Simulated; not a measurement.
**The substitutional impurity Lu_Li in LiCl (Fm-3m) at charge +2**

One charge state (+2) of a substitutional impurity in LiCl (Fm-3m), run in a cell of 32 host atoms with 1 Li taken out and 1 Lu put in.

Main program and level: unnamed code; plane-wave PAW DFT, LDA; relaxation and single points of a defect supercell at fixed charge in a uniform background.

### Step 1. Set-up

The cell holds 32 atoms: 15 Li, 1 Lu and 16 Cl. Cell: a = 8.598 Å, b = 8.598 Å, c = 8.598 Å, α = 109.5°, β = 109.5°, γ = 109.5°. It derives from LiCl (space group Fm-3m). Nearest the centre at fractional (0.250, 0.500, 0.250): Lu7 at 0.00 Å, Cl24 at 2.48 Å, Cl28 at 2.48 Å, Cl27 at 2.48 Å, Cl22 at 2.48 Å, Cl18 at 2.48 Å, Cl19 at 2.48 Å, Li2 at 3.51 Å. The cell carries charge +2.

Screening for the image-charge correction: ε∞ = 3.15, ε0 = 9.35, computed on the host (DFPT, PBEsol, on the LDA cell), and a cell off the functional's own equilibrium shifts the ionic part.

The cell's shortest repeat is 8.6 Å.

### Step 2. Relaxation, LDA

Each atom starts 0.08 Å or so off its site in a random direction: a symmetric start keeps its symmetry, and would miss off-centre moves and Jahn–Teller distortions. Forces are taken at the zone centre alone. The cell holds 2 electrons fewer than the neutral one, with a uniform background that keeps it neutral on the whole.

Input file qp2.relax/input.yaml:

```yaml
crystal:
  lattice:
    - [-4.96421265, 4.96421265, 4.96421265]
    - [4.96421265, -4.96421265, 4.96421265]
    - [4.96421265, 4.96421265, -4.96421265]
  atoms:
    - { symbol: Li, position: [0.0, 0.0, 0.0] }
    - { symbol: Li, position: [0.0, 0.25, 0.75] }
    - { symbol: Li, position: [0.0, 0.5, 0.5] }
    - { symbol: Li, position: [0.0, 0.75, 0.25] }
    - { symbol: Li, position: [0.25, 0.0, 0.75] }
    - { symbol: Li, position: [0.25, 0.25, 0.5] }
    - { symbol: Li, position: [0.25, 0.5, 0.25] }
    - { symbol: Li, position: [0.25, 0.75, 0.0] }
    - { symbol: Li, position: [0.5, 0.0, 0.5] }
    - { symbol: Li, position: [0.5, 0.25, 0.25] }
    - { symbol: Li, position: [0.5, 0.5, 0.0] }
    - { symbol: Li, position: [0.5, 0.75, 0.75] }
    - { symbol: Li, position: [0.75, 0.0, 0.25] }
    - { symbol: Li, position: [0.75, 0.25, 0.0] }
    - { symbol: Li, position: [0.75, 0.5, 0.75] }
    - { symbol: Li, position: [0.75, 0.75, 0.5] }
    - { symbol: Cl, position: [0.0, 0.0, 0.5] }
    - { symbol: Cl, position: [0.0, 0.25, 0.25] }
    - { symbol: Cl, position: [0.0, 0.5, 0.0] }
    - { symbol: Cl, position: [0.0, 0.75, 0.75] }
    - { symbol: Cl, position: [0.25, 0.0, 0.25] }
    - { symbol: Cl, position: [0.25, 0.25, 0.0] }
    - { symbol: Cl, position: [0.25, 0.5, 0.75] }
    - { symbol: Cl, position: [0.25, 0.75, 0.5] }
    - { symbol: Cl, position: [0.5, 0.0, 0.0] }
    - { symbol: Cl, position: [0.5, 0.25, 0.75] }
    - { symbol: Cl, position: [0.5, 0.5, 0.5] }
    - { symbol: Cl, position: [0.5, 0.75, 0.25] }
    - { symbol: Cl, position: [0.75, 0.0, 0.75] }
    - { symbol: Cl, position: [0.75, 0.25, 0.5] }
    - { symbol: Cl, position: [0.75, 0.5, 0.25] }
    - { symbol: Cl, position: [0.75, 0.75, 0.0] }
  supercell: [1, 1, 1]
  defects: [{ substitution: { at: 6, symbol: Lu } }]
total_charge: 2
basis:
  ecutwfc: 420
  xc_grid: 2
hamiltonian:
  xc: lda
  pseudopotentials: { kind: paw, paw: { folder: soft_1 }, xc_functional: pbe }
kpoints:
  mp_grid: { grid: [1, 1, 1] }
scf:
  occupations: { method: fixed }
  max_iter: 100
output:
  forces: true
  charged_corrections: { epsilon: 3.15, static_epsilon: 9.35 }
relax:
  f_tol: 0.03
  max_steps: 80
  random_displacement: { amplitude: 0.08, seed: 1382 }
checkpoint:
  write: "../qp2.relax.run"
  compress: false
  write_wavefunctions: true
  write_every: 100000
```

On the command line:

```
$ dft run input.yaml --threads 4 --pin off --max-ram 15073MiB --backend cpu --events-out ev --progress --plain --runs-dir out
```

Numbers of over 12 decimals in the logs are rounded to 6 here.

What it wrote:

```text
[... repeated set-up lines and file paths are left out, and long positions are rounded to six places ...]
Engine: dft, x86_64-unknown-linux-gnu
Pseudopotentials: kind: paw
Pseudopotential: Li, paw, valence charge 3, recommended cutoff 420 eV (normal), soft_1/Li.paw
Pseudopotential: Lu, paw, valence charge 25, recommended cutoff 420 eV (normal), soft_1/Lu.paw
Pseudopotential: Cl, paw, valence charge 7, recommended cutoff 420 eV (normal), soft_1/Cl.paw
Functional definition: SPW92
  exchange = slater_x
  correlation = pw_c
Crystal: 32 atoms, lattice volume = 489.340 Å³
Basis set: ecut = 420 eV, 9597 PW (Γ), exchange–correlation on 120×120×120 points (8 copies of the dense FFT grid, shifted against one another)
Bands: 122, of which v1, the nominal top of the filled ones, is band 90 counted from 1 (89 counted from 0)
Symmetry: 1 space group operations
k-points: 1
Non-local potential: Li, projectors of the file, l = 0: 3, l = 1: 2, l = 2: 1
Non-local potential: Lu, projectors of the file, l = 0: 3, l = 1: 2, l = 2: 2, l = 3: 3
Non-local potential: Cl, projectors of the file, l = 0: 2, l = 1: 2, l = 2: 1
PAW form: soft (Blöchl's): semilocal exchange-correlation on the pseudo side does not see the compensation charge
PAW frozen core: Lu, regenerated for the run's functional, and the local potential with it (the file was generated under x = pbe(κ = 0.804, μ = 0.219515), c = pbe(β = 0.066725))
PAW frozen core: Cl, regenerated for the run's functional, and the local potential with it (the file was generated under x = pbe(κ = 0.804, μ = 0.219515), c = pbe(β = 0.066725))
PAW one-centre angular grid: Li, 110 points (default); XC on 64 Gauss nodes
PAW one-centre angular grid: Lu, 590 points (default); XC on 64 Gauss nodes
PAW one-centre angular grid: Cl, 110 points (default); XC on 64 Gauss nodes
Initial density: superposition of atomic densities (chi_scale 0.1, normalization cell, long waves kept (reshape's long-wave potential 0.24 eV rms))
Initial wavefunctions: pseudopotential atomic-orbital guess
Functional: x = slater, c = lda
SCF iter   1: F=—  HF=-34362.331821 eV  |F-HF|=—  |Δ(HF+E_count)|=         —  Δρ=1.90e-1  dr2=5.88e2  ethr=3.10e-3  ⟨swp⟩=4.0  Hψ=447  notcnv=0  defer=29
preconditioner: auto → Resta (q_TF=auto, 2.309 Å⁻¹)  ε∞=3.4  [insulator: Δε(μ)=0.038 eV  Ē_g=12.258 eV  n_scr=86 (ndim 8)  ℏωp=19.0 eV  f_vac=0.000  ε∞_Penn≈3.4]
SCF iter   2: F=—  HF=-34394.564442 eV  |F-HF|=—  |Δ(HF+E_count)|=    3.22e1  Δρ=7.05e-1  dr2=3.03e3  ethr=3.10e-3  ⟨swp⟩=9.0  Hψ=354  notcnv=1  defer=32  recentre
SCF iter   3: F=—  HF=-34322.221781 eV  |F-HF|=—  |Δ(HF+E_count)|=    7.23e1  Δρ=1.22e-1  dr2=1.25e2  ethr=3.10e-3  ⟨swp⟩=4.0  Hψ=485  notcnv=0  defer=28
SCF iter   4: F=—  HF=-34308.821471 eV  |F-HF|=—  |Δ(HF+E_count)|=    1.34e1  Δρ=8.50e-2  dr2=2.77e1  ethr=3.10e-3  ⟨swp⟩=4.0  Hψ=235  notcnv=0  defer=29
SCF iter   5: F=—  HF=-34301.023034 eV  |F-HF|=—  |Δ(HF+E_count)|=    7.80e0  Δρ=5.82e-2  dr2=1.20e1  ethr=3.10e-3  ⟨swp⟩=3.0  Hψ=289  notcnv=0  defer=29
SCF iter   6: F=—  HF=-34295.796554 eV  |F-HF|=—  |Δ(HF+E_count)|=    5.23e0  Δρ=1.38e-2  dr2=8.37e-1  ethr=3.10e-3  ⟨swp⟩=4.0  Hψ=201  notcnv=0  defer=29
SCF iter   7: F=—  HF=-34295.476398 eV  |F-HF|=—  |Δ(HF+E_count)|=   3.20e-1  Δρ=2.58e-3  dr2=3.15e-2  ethr=4.65e-4  ⟨swp⟩=3.0  Hψ=226  notcnv=0  defer=29
SCF iter   8: F=—  HF=-34295.467958 eV  |F-HF|=—  |Δ(HF+E_count)|=   8.44e-3  Δρ=8.32e-4  dr2=8.35e-3  ethr=1.75e-5  ⟨swp⟩=3.0  Hψ=208  notcnv=0  defer=30
SCF iter   9: F=—  HF=-34295.466459 eV  |F-HF|=—  |Δ(HF+E_count)|=   1.50e-3  Δρ=5.39e-4  dr2=1.98e-3  ethr=4.64e-6  ⟨swp⟩=4.0  Hψ=190  notcnv=0  defer=30
SCF iter  10: F=—  HF=-34295.465923 eV  |F-HF|=—  |Δ(HF+E_count)|=   5.36e-4  Δρ=2.93e-4  dr2=9.02e-4  ethr=1.10e-6  ⟨swp⟩=2.0  Hψ=222  notcnv=0  defer=30
SCF iter  11: F=—  HF=-34295.465587 eV  |F-HF|=—  |Δ(HF+E_count)|=   3.35e-4  Δρ=8.33e-5  dr2=3.62e-5  ethr=5.01e-7  ⟨swp⟩=3.0  Hψ=188  notcnv=0  defer=30
SCF iter  12: F=-34295.465550 eV  HF=-34295.465551 eV  |F-HF|=9.20e-7  |Δ(HF+E_count)|=   3.62e-5  Δρ=2.00e-5  dr2=2.66e-6  ethr=1.25e-8  ⟨swp⟩=5.0  Hψ=435  notcnv=0
SCF 1 converged in 12 iterations: F = -34295.465550 eV  dr2 = 2.66e-6
  greatest PAW one-centre occupation: 1.000 electrons in one spin orbital (limit 2), on the Li atom at site 9 (counted from 0), in its partial waves of l = 0
relax step   1: F+E_penalty+E_count = -34295.46555002 eV  Δ(F+E_penalty+E_count) = +0.000e0 eV  max|allowed force component| = 9.242e-1 eV/Å  Δτ_max = 0.0000 Å  (12 SCF iters, dr2 threshold 2.25e-5 eV, accepted)
[... the SCF cycles and remarks between the steps are left out from here to the last step ...]
relax step   2: F+E_penalty+E_count = -34296.08028184 eV  Δ(F+E_penalty+E_count) = -6.147e-1 eV  max|allowed force component| = 2.338e-1 eV/Å  Δτ_max = 0.1269 Å  (6 SCF iters, dr2 threshold 5.34e-5 eV, accepted)
relax step   3: F+E_penalty+E_count = -34296.20231770 eV  Δ(F+E_penalty+E_count) = -1.220e-1 eV  max|allowed force component| = 2.337e-2 eV/Å  Δτ_max = 0.1137 Å  (7 SCF iters, dr2 threshold 3.42e-6 eV, accepted)
iter 1 solved again at ethr=3.14e-10 eV; its pass at ethr=3.10e-3 eV (dr2=5.65e-7 eV) is discarded
SCF iter   1: F=—  HF=-34296.202318 eV  |F-HF|=—  |Δ(HF+E_count)|=         —  Δρ=1.03e-5  dr2=5.65e-7  ethr=3.14e-10  ⟨swp⟩=1.0  Hψ=298  notcnv=0  defer=29
SCF iter   2: F=—  HF=-34296.202318 eV  |F-HF|=—  |Δ(HF+E_count)|=   6.41e-8  Δρ=5.91e-6  dr2=2.00e-7  ethr=3.14e-10  ⟨swp⟩=2.0  Hψ=160  notcnv=0  defer=29
SCF iter   3: F=-34296.202318 eV  HF=-34296.202318 eV  |F-HF|=7.22e-8  |Δ(HF+E_count)|=   1.69e-9  Δρ=3.25e-6  dr2=6.93e-8  ethr=5.56e-11  ⟨swp⟩=5.0  Hψ=416  notcnv=0
SCF 4 converged in 3 iterations: F = -34296.202318 eV  dr2 = 6.93e-8
relax step   4: F+E_penalty+E_count = -34296.20231782 eV  Δ(F+E_penalty+E_count) = -1.222e-7 eV  max|allowed force component| = 2.334e-2 eV/Å  Δτ_max = 0.0000 Å  (3 SCF iters, accepted)
NSCF: frozen V_eff on 1 k-points
the band table was solved once a step of the walk had ended and its energy, with any forces and stress, was formed, with the checks that follow a solve (819 applications of the Hamiltonian). They found nothing against the state; [...]
SCF converged after 3 iterations
Free energy (F): -34296.202318 eV
Harris-Foulkes:  -34296.202318 eV  (|F-HF|=7.22e-8)
Internal energy: -34296.202318 eV  (E = F + TS)
E sigma→0 (E₀):  -34296.202318 eV
Fermi energy:    3.230659 eV
--- Per-component energies (eV) ---
  E_band       = -1560.073312
  E_kinetic    = 3116.335573
  E_local      = -14283.124462  (includes V_loc(G=0)·N_el)
  E_nonlocal   = 925.338569
  E_hartree    = 5504.741396
  E_xc         = -2042.862605
  E_vxc        = -2287.025148  (∫ρ·V_xc dr)
  E_paw        = -17507.408403  (= ΣΔE_a)
  E_vpaw       = -41.099634  (= ΣTr[D̂ρ^β])
  E_aug_tail   = 0.005619  (compensation charges beyond the density's cutoff)
  E_ewald      = -10014.594145
  E_core_change = 5.366140  (= ΣΔE_core)
  E_smearing   = -0.000000  (= −TS)
  E_closure    = -0.000000  (closes the sum)
  E_deformation_potential = 26.809484  (in the stress; not in F)
  Σ components = -34296.202318   (vs F -34296.202318, Δ=0.00e0)
--- Forces (eV/Å), atoms counted from 1 ---
  atom   1  Li    -0.00587784     0.00085162    -0.00405603
  atom   2  Li    -0.00381992    -0.00542556    -0.00346575
  atom   3  Li    -0.00079748     0.00087367    -0.00249534
  atom   4  Li     0.00072745    -0.00867370     0.00339888
  atom   5  Li     0.00374155     0.00285446     0.00004207
  atom   6  Li    -0.00441203     0.00884599    -0.00676809
  atom   7  Lu     0.00027427    -0.00129320     0.00025656
  atom   8  Li    -0.00158530     0.00358810     0.00375043
  atom   9  Li     0.00632143    -0.00359317     0.00049409
  atom  10  Li    -0.00258403     0.00337476     0.01295806
  atom  11  Li     0.00033583    -0.00309686     0.00265144
  atom  12  Li     0.00432052     0.00108607    -0.00123504
  atom  13  Li     0.00012663     0.00575511     0.00036757
  atom  14  Li    -0.00606347    -0.00115251    -0.00465035
  atom  15  Li    -0.00415944     0.00300399     0.00071155
  atom  16  Li    -0.00056442     0.00269056     0.00466774
  atom  17  Cl     0.00309223    -0.00207292    -0.00248282
  atom  18  Cl     0.00425561    -0.00016583    -0.02171577
  atom  19  Cl     0.00269943    -0.02149220    -0.00263815
  atom  20  Cl    -0.00189593     0.00139903    -0.00090575
  atom  21  Cl    -0.00019662    -0.00058475    -0.00071564
  atom  22  Cl    -0.02154712    -0.00111556    -0.00424658
  atom  23  Cl     0.00433465     0.00072162     0.00155822
  atom  24  Cl     0.02334039     0.00108766    -0.00011445
  atom  25  Cl    -0.00062443     0.00096538     0.00534824
  atom  26  Cl     0.00150604     0.00235919     0.00347033
  atom  27  Cl    -0.00002137     0.02049727    -0.00146729
  atom  28  Cl    -0.00413632    -0.00359244     0.02111854
  atom  29  Cl    -0.00066032    -0.00352843    -0.00250293
  atom  30  Cl    -0.00014501    -0.00048463    -0.00296368
  atom  31  Cl     0.00468508    -0.00273773     0.00032444
  atom  32  Cl    -0.00067899    -0.00093720     0.00133011
  max |Σ_I F_I| component: 2.46e-5 eV/Å
--- Charged-cell corrections in eV (Makov–Payne, q = +2.000 e, ε = 9.350) ---
  F (periodic)     = -34296.202318  (uncorrected; the corrections below are reported, never added to it)
  E_corr1          = +1.129015  (monopole, q²α_M/2εL)
  F Makov-Payne    = -34295.073303  (F + E_corr1; no measured alignment; for a localised charge, not one spread in a band: unchecked)
  no potential alignment in this run, which stands beside a crystal: run the host's input off dft write-host-input, and read the two finished runs by dft place-levels (neither reads a slab, a wire or a sheet, whose cell leaves a vacuum)
--- Band table (eV) ---
  k-point 0: bands = ["-50.9713", "-38.9843", "-38.9833", "-38.9819", [... 114 left out ...] "13.2219", "13.2223", "13.2380", "13.3064"]
--- Relaxed structure (4 steps of the walk, 4 accepted, 0 SCFs on fresh bases) ---
  F+E_penalty+E_count = -34296.20231782 eV   max|allowed force component| = 2.334e-2 eV/Å
  atoms:
    - { symbol: Li, position: [-0.009278, -0.019806, -0.009867] }
    - { symbol: Li, position: [-0.008777, 0.240264, 0.729912] }
    - { symbol: Li, position: [-0.009383, 0.500263, 0.510096] }
    - { symbol: Li, position: [-0.009266, 0.759735, 0.250410] }
    - { symbol: Li, position: [0.250400, -0.000250, 0.749183] }
    - { symbol: Li, position: [0.250450, 0.240453, 0.509747] }
    - { symbol: Lu, position: [0.250754, 0.499927, 0.249646] }
    - { symbol: Li, position: [0.249997, 0.759941, -0.010621] }
    - { symbol: Li, position: [0.511509, 0.020042, 0.510141] }
    - { symbol: Li, position: [0.509621, 0.238618, 0.249829] }
    - { symbol: Li, position: [0.511075, 0.499659, -0.010129] }
    - { symbol: Li, position: [0.511129, 0.760072, 0.770078] }
    - { symbol: Li, position: [0.750275, -1.3318403121131972e-5, 0.249382] }
    - { symbol: Li, position: [0.730324, 0.240385, -0.009936] }
    - { symbol: Li, position: [0.750458, 0.500168, 0.749928] }
    - { symbol: Li, position: [0.770611, 0.760164, 0.509852] }
    - { symbol: Cl, position: [0.000752, -1.3788882415877168e-5, 0.499716] }
    - { symbol: Cl, position: [-0.003287, 0.245754, 0.249560] }
    - { symbol: Cl, position: [-0.003157, 0.500062, -0.004393] }
    - { symbol: Cl, position: [0.000496, 0.750209, 0.749767] }
    - { symbol: Cl, position: [0.250680, -0.000137, 0.249911] }
    - { symbol: Cl, position: [0.251183, 0.246136, -0.004177] }
    - { symbol: Cl, position: [0.250747, 0.499947, 0.749739] }
    - { symbol: Cl, position: [0.250752, 0.753873, 0.503774] }
    - { symbol: Cl, position: [0.500311, -0.000351, -0.000397] }
    - { symbol: Cl, position: [0.500459, 0.249720, 0.749440] }
    - { symbol: Cl, position: [0.504818, 0.500059, 0.503863] }
    - { symbol: Cl, position: [0.505057, 0.754260, 0.250225] }
    - { symbol: Cl, position: [0.751126, 0.000346, 0.750299] }
    - { symbol: Cl, position: [0.750942, 0.250135, 0.499916] }
    - { symbol: Cl, position: [0.750762, 0.499610, 0.249827] }
    - { symbol: Cl, position: [0.750798, 0.749881, 5.7246537347003536e-5] }
```

Elapsed: 2.3 s, on 4 threads of AMD EPYC 9R45, shared host; peak memory 0.61 GiB; 7.4 s of CPU time.

Step by step:

| step | energy less that of the first step (eV) | largest force component (eV/Å) |
| --- | --- | --- |
| 1 | 0.0000 | 0.9242 |
| 2 | -0.6147 | 0.2338 |
| 3 | -0.7368 | 0.0234 |
| 4 | -0.7368 | 0.0233 |

The atoms that moved most (Å, from the sites as typed, ahead of the random displacement, the mean shift of all atoms taken out):

| atom | dx | dy | dz | length |
| --- | --- | --- | --- | --- |
| Li8 | 0.001 | -0.105 | 0.098 | 0.143 |
| Li14 | 0.005 | -0.102 | -0.100 | 0.143 |
| Li11 | -0.103 | 0.004 | 0.099 | 0.143 |
| Li10 | -0.101 | 0.101 | -0.012 | 0.143 |
| Li3 | 0.102 | -0.001 | -0.100 | 0.143 |
| Li12 | 0.099 | 0.102 | 0.001 | 0.142 |
| Li9 | 0.097 | 0.005 | 0.102 | 0.141 |
| Li2 | -0.100 | -0.098 | 0.004 | 0.140 |

The relaxed structure:

```xyz
32
Lattice="-4.9642 4.9642 4.9642 4.9642 -4.9642 4.9642 4.9642 4.9642 -4.9642" Properties=species:S:1:pos:R:3 pbc="T T T"
Li   -0.1012    0.0033   -0.0954
Li    4.8597    2.3871   -2.4743
Li    5.0622    0.0022   -0.0954
Li    5.0606   -2.5744    2.4824
Li    2.4748    4.9634   -2.4773
Li    2.4809    2.5801   -0.0935
Lu    2.4762    0.0023    2.4872
Li    2.4787   -2.5842    5.0663
Li    0.0927    4.9722    0.1063
Li   -0.1051    2.5855    2.4742
Li   -0.1070    0.0064    5.0678
Li    5.0586    2.5870    2.4877
Li   -2.4866    4.9626    2.4865
Li   -2.4815    2.3828    4.8681
Li    2.4803    4.9653    2.4856
Li    2.4792    2.5829    5.0681
Cl    2.4769    2.4845   -2.4770
Cl    2.4752    0.0026   -0.0352
Cl    2.4763   -2.5199    2.4885
Cl    7.4437    0.0003    0.0047
Cl   -0.0045    2.4857    0.0031
Cl   -0.0458    0.0043    2.4895
Cl    4.9589    2.4848    0.0047
Cl    4.9984    0.0032    2.4863
Cl   -2.4874    2.4834    2.4839
Cl    2.4757    4.9651    0.0037
Cl    2.4777    2.5249    2.4871
Cl    2.4793    0.0051    5.0094
Cl   -0.0024    7.4517    0.0058
Cl   -0.0044    4.9678    2.4879
Cl   -0.0066    2.4870    4.9669
Cl   -0.0043    0.0048    7.4494
```

The largest force component ends at 0.0233 eV/Å, within the tolerance of 0.03 eV/Å. The energy fell by 0.74 eV, counted from the randomly displaced start.

Neighbours of Lu7 at the end:

| atom | distance (Å) |
| --- | --- |
| Cl22 | 2.522 |
| Cl28 | 2.522 |
| Cl24 | 2.522 |
| Cl19 | 2.522 |
| Cl18 | 2.522 |
| Cl27 | 2.523 |
| Li6 | 3.648 |
| Li1 | 3.649 |
| Li2 | 3.649 |
| Li4 | 3.649 |
| Li16 | 3.650 |
| Li11 | 3.651 |
| Li9 | 3.651 |
| Li10 | 3.652 |
| Li8 | 3.653 |
| Li14 | 3.654 |

(Continued in part 2 of 2.)

[Logs are printed without paths, hosts, clocks, repeated set-up lines and the standing remarks that a program may print on its own settings, such as how far it seeks lower states.]

[Hosts, paths, dates, database ids (printed as entryN), source tags and the programs' standing remarks are cut or masked in the printed files.]

[A defect's name tells the site on which it was built; relaxed atoms can leave that site.]

[For some hosts the program warned that the k-mesh of the response run may be too coarse for force constants and the static dielectric constant; such warnings are not shown here.]
